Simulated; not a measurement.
# Fluorine: band edges against volume, part 4 of 4

Aim: follow the gap, extrema and masses of Fluorine with volume.

DFT PBEsol, scalar-relativistic, plane waves, PAW.

So far, gap on the ground-state mesh (eV): step 2 (the cell as tabulated) 2.83; step 5 (curvature at the band edges, V/V0 0.97) 2.83; step 8 (curvature at the band edges, V/V0 0.94) 2.78; step 11 (curvature at the band edges, V/V0 0.9) 2.72; step 14 (effective masses, V/V0 0.85) 2.63.

### Step 17. Another volume, V/V0 1.03

A run of this session that gave no result, listed at the end.

The cell differs from the one that the last finished run ended in (a 3.093 → 3.234 Å, b 3.093 → 3.234 Å, c 7.027 → 7.356 Å, α 106.4 → 100.4°, β 106.4 → 100.4°, γ 59.2 → 61.6°).

Input file input.yaml:

```yaml
crystal:
  lattice:
    - [2.7772294936, -1.6562386798, 0.0]
    - [2.7772294936, 1.6562386798, 0.0]
    - [-1.5512210287, 0.0, 7.1905168028]
  atoms:
    - { symbol: F, position: [0.0628561078, 0.0628561078, 0.0942131964] }
    - { symbol: F, position: [0.9371438922, 0.9371438922, 0.9057868036] }
    - { symbol: F, position: [0.499712342, 0.499712342, 0.5961091839] }
    - { symbol: F, position: [0.500287658, 0.500287658, 0.4038908161] }
kpoints:
  mp_grid: { grid: [10, 10, 4] }
hamiltonian:
  xc: pbesol
scf:
  occupations: { method: gaussian, width: 0.02 }
output:
  forces: true
  stress: true
  eigenvalues: true
  write_density: true
  write_potential: true
  elf: true
  volumetric_format: npy
relax:
  adjacent_minimum: "off"
  f_tol: 0.001
  max_steps: 60
  cell: { stress_tol: 0.02, fix: [volume] }
```

Started as:

```console
dft run input.yaml --threads 4 --pin off --max-ram 8192MiB --backend cpu --events-out ev --progress --plain --runs-dir out
```

Numbers of over 12 decimals in the logs are rounded to 6 here.

The log of the run:

```text
Engine: dft, aarch64-unknown-linux-gnu
Pseudopotentials: kind: paw
Pseudopotential: F, paw, valence charge 7, recommended cutoff 420 eV (normal), F.paw
Functional definition: PBEsol
  exchange = pbesol_x
  correlation = pbesol_c
Crystal: 4 atoms, lattice volume = 66.149 Å³
Basis set: ecut = 420 eV, 1327 PW (Γ), exchange–correlation on 48×48×100 points (8 copies of the dense FFT grid, shifted against one another)
Bands: 18, of which v1, the nominal top of the filled ones, is band 14 counted from 1 (13 counted from 0)
Symmetry: 4 space group operations
Space group: C2/m (ITA 12), of the structure as read, at distance tolerance 4.0e-5 Å
k-points: 117 of 400
Non-local potential: F, projectors of the file, l = 0: 2, l = 1: 2, l = 2: 1
PAW form: soft (Blöchl's): semilocal exchange-correlation on the pseudo side does not see the compensation charge
PAW frozen core: F, regenerated for the run's functional, and the local potential with it (the file was generated under x = pbe(κ = 0.804, μ = 0.219515), c = pbe(β = 0.066725))
PAW one-centre angular grid: F, 110 points (default); XC on 64 Gauss nodes
Initial density: superposition of atomic densities (neutral atoms: chi_scale 0, normalization atom), corrected by the library's trained network
Initial wavefunctions: pseudopotential atomic-orbital guess
Functional: x = pbesol(κ = 0.804, μ = 0.123457), c = pbesol(β = 0.046)
SCF iter   1: F=—  HF=-3190.622458 eV  |F-HF|=—  |Δ(HF+E_count)|=         —  Δρ=9.24e-3  dr2=2.73e-2  ethr=1.77e-3  ⟨swp⟩=5.6  Hψ=9901  notcnv=0
preconditioner: auto → none  [insulator: Δε(μ)=2.682 eV  Ē_g=16.022 eV  σ=0.020 eV  W_gap=1.00  n_scr=16 (ndim 8)  ℏωp=24.2 eV  f_vac=0.340  D(μ)=0.00/eV (n_scr^D=0)  ε∞_Penn≈3.3]
SCF iter   2: F=—  HF=-3190.613386 eV  |F-HF|=—  |Δ(HF+E_count)|=   9.07e-3  Δρ=1.28e-3  dr2=3.41e-4  ethr=9.77e-5  ⟨swp⟩=2.1  Hψ=4782  notcnv=0
SCF iter   3: F=—  HF=-3190.613693 eV  |F-HF|=—  |Δ(HF+E_count)|=   3.07e-4  Δρ=5.80e-4  dr2=3.97e-5  ethr=1.22e-6  ⟨swp⟩=2.0  Hψ=3854  notcnv=0
SCF iter   4: F=—  HF=-3190.613965 eV  |F-HF|=—  |Δ(HF+E_count)|=   2.71e-4  Δρ=1.62e-4  dr2=3.20e-6  ethr=1.42e-7  ⟨swp⟩=2.0  Hψ=3628  notcnv=0
iter 5 did not close the SCF: its close was put off for the readings that it lacked (scf_convergence_deferred on its scf_iter line)
SCF iter   5: F=-3190.613987 eV  HF=-3190.613986 eV  |F-HF|=2.10e-7  |Δ(HF+E_count)|=   2.16e-5  Δρ=1.46e-5  dr2=3.60e-8  ethr=1.14e-8  ⟨swp⟩=2.1  Hψ=3680  notcnv=0
SCF iter   6: F=-3190.613987 eV  HF=-3190.613987 eV  |F-HF|=2.38e-9  |Δ(HF+E_count)|=   2.27e-7  Δρ=5.01e-6  dr2=9.47e-9  ethr=1.29e-10  ⟨swp⟩=4.3  Hψ=11282  notcnv=0
SCF 1 converged in 6 iterations: F = -3190.613987 eV  dr2 = 9.47e-9
[... from here on, the SCF cycles and remarks between the steps are left out, and one step in 5 is shown ...]
[...]
basis re-selected at this cell: Δ(F+E_penalty+E_count) = -7.084e-5 eV, ΔP = +0.001 GPa vs the last step (what re-selecting the basis moved, of the pressure what is left beyond the Pulay correction that the steps carried, after the strain that the cell walked since its last selection, with what the two solves' SCF thresholds leave and, on support functions, any second-order correction that the steps lacked; it is no m [...]
Step failed. What follows is not a result of the run: it is the report of the last solve that finished, which converged after 6 SCF iterations.
Free energy (F): -3190.627728 eV
Harris-Foulkes:  -3190.627728 eV  (|F-HF|=4.55e-12)
Internal energy: -3190.627728 eV  (E = F + TS)
E sigma→0 (E₀):  -3190.627728 eV
Fermi energy:    -2.179801 eV
--- Per-component energies (eV) ---
  E_band       = -334.737941
  E_kinetic    = 806.994838
  E_local      = -2894.997902  (includes V_loc(G=0)·N_el)
  E_nonlocal   = 294.972550
  E_hartree    = 1055.335671
  E_xc         = -307.531428
  E_vxc        = -396.105558  (∫ρ·V_xc dr)
  E_paw        = -769.051010  (= ΣΔE_a)
  E_vpaw       = -256.281045  (= ΣTr[D̂ρ^β])
  E_aug_tail   = 0.007840  (compensation charges beyond the density's cutoff)
  E_ewald      = -1376.528058
  E_core_change = 0.169771  (= ΣΔE_core)
  E_smearing   = -0.000000  (= −TS)
  E_closure    = 0.000000  (closes the sum)
  Σ components = -3190.627728   (vs F -3190.627728, Δ=0.00e0)
--- Forces (eV/Å), atoms counted from 1 ---
  atom   1  F      0.00016240     0.00000000     0.00015981
  atom   2  F     -0.00016240     0.00000000    -0.00015981
  atom   3  F      0.00039957     0.00000000     0.00015948
  atom   4  F     -0.00039957     0.00000000    -0.00015948
  max |Σ_I F_I| component: 0.00e0 eV/Å
--- Stress (GPa, compression-positive) ---
        0.255981       0.000000      -0.010399
        0.000000       0.227107       0.000000
       -0.010399       0.000000       0.238804
  P = ⅓ Tr σ = 0.2406 GPa (2.406 kbar)
--- Band table (eV; the first three rows and the last of 117) ---
  k-point 0: bands = [... 10 lower, -4.0061, -3.8305, -3.7932, -3.7262, -0.7227, 0.2132, 5.2929, 7.6546]
  k-point 1: bands = [... 10 lower, -3.9890, -3.8237, -3.8216, -3.7352, -0.5942, 0.0647, 5.5324, 6.9933]
  k-point 2: bands = [... 10 lower, -3.9596, -3.8657, -3.8097, -3.7465, -0.3082, -0.2402, 6.1413, 6.1694]
  k-point 116: bands = [... 10 lower, -4.1312, -4.0248, -3.8357, -3.7695, -0.1983, -0.1299, 9.5329, 9.7348]
End of that report.
Error: variable-cell relaxation did not converge after 61 `relax_step` rows, as none of its last 15 fresh-basis SCF(s) at a relaxed cell met both thresholds with a finite energy. The last misses `relax.cell.stress_tol`: largest allowed force component 4.00e-4 eV/Å (`relax.f_tol` 1.00e-3 eV/Å), stress off the target on the free part of the cell 2.02e-2 GPa (`relax.cell.stress_tol` 2.00e-2 GPa), F+E_penalty+E_count -31 [...]
  cell:  # Å, volume = 66.1492 Å³
    - [2.889826, -1.668910, -0.173097]
    - [2.889826, 1.668910, -0.173097]
    - [-2.062278, 0.0, 6.981415]
  atoms:
    - { symbol: F, position: [0.083906, 0.083906, 0.095790] }
    - { symbol: F, position: [0.916094, 0.916094, 0.904210] }
    - { symbol: F, position: [0.499113, 0.499113, 0.595944] }
    - { symbol: F, position: [0.500887, 0.500887, 0.404056] }
```

Elapsed: 1.7 min, on 4 threads of Arm Neoverse V1, shared host; peak memory 0.42 GiB.

No converged result was reached; the numbers in the log don't describe the system.

The program's message: “variable-cell relaxation did not converge after 61 `relax_step` rows, as none of its last 15 fresh-basis SCF(s) at a relaxed cell met both thresholds with a finite energy. The last misses `relax.cell. …”

### Step 18. Results

* V/V0, first and last: 0.97 and 0.85
* pressure (GPa), first and last: 0.45 and 1.34
* gap (eV), first and last: 2.828 and 2.627
* electron conductivity mass (m_e), first and last: 2.62 and 2.29
* hole conductivity mass (m_e), first and last: 5.19 and 4.62

The gap narrows with pressure over the whole range. A real crystal may change phase within this range. Semilocal functionals usually give gaps that are too small, and light masses that are too light along with them. Heavy hole masses rest on level differences of a few meV, which the changing plane-wave count disturbs at this cutoff; they can be off by a quarter.

[Launcher and loader lines and one remark on files are left out of these logs.]

[Logs are printed without paths, hosts, clocks, repeated set-up lines and the standing remarks that a program may print on its own settings, such as how far it seeks lower states.]

[Hosts, paths, dates, database ids (printed as entryN), source tags and the programs' standing remarks are cut or masked in the printed files.]
